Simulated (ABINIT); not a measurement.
Planning a run of ABINIT 10.8.3 on Ca2Sn (Fm-3m). The input:

```
acell 3*1.0 Angstrom
rprim 
  0.000000000000 3.780530860000 3.780530860000
  3.780530860000 0.000000000000 3.780530860000
  3.780530860000 3.780530860000 0.000000000000
ntypat 2
znucl 20 50
natom 3
typat 1 1 2
xred 
  0.750000000000 0.750000000000 0.750000000000
  0.250000000000 0.250000000000 0.250000000000
  0.000000000000 0.000000000000 0.000000000000
pp_dirpath "pseudos"
pseudos "Ca.upf, Sn.upf"
ecut 32
nspinor 2
ngkpt 2 2 2
nshiftk 1
shiftk 0 0 0
kptopt 1
chksymbreak 0
iscf -2
irdden 1
istwfk *1
nband 154
nbdbuf 14
tolwfr 1e-09
nstep 60
prtvol 0
indata_prefix "in"
outdata_prefix "out"
tmpdata_prefix "tmp"
```

```sh
OMP_NUM_THREADS=1 mpirun -n 4 abinit run.abi > log
```

Estimate wall time and host memory on 4 MPI ranks of Arm Neoverse V2, shared host.

It took 87 s; on shared hardware allow 43 s to 2.9 min. Peak host memory was 0.46 GiB.

[Paths, hosts, dates, memory and timing lines, banners, echoed tables and standing remarks are left out of the program output.]

[Logs are printed without paths, hosts, clocks, repeated set-up lines and the standing remarks that a program may print on its own settings, such as how far it seeks lower states.]

[Runs of the session that timed out or met a known fault of the program may be left out.]

[Hosts, paths, dates, database ids (printed as entryN), source tags and the programs' standing remarks are cut or masked in the printed files.]

[G0W0 gaps are taken among the corrected bands and points alone; a level outside them can change the order at an edge.]

[Where the unnamed code stands beside ABINIT at settings called matched, ABINIT's density can come from a denser mesh and the files from another edition; pairs whose starting gaps differed by over 0.03 eV were left out, so agreement reads better than it is.]
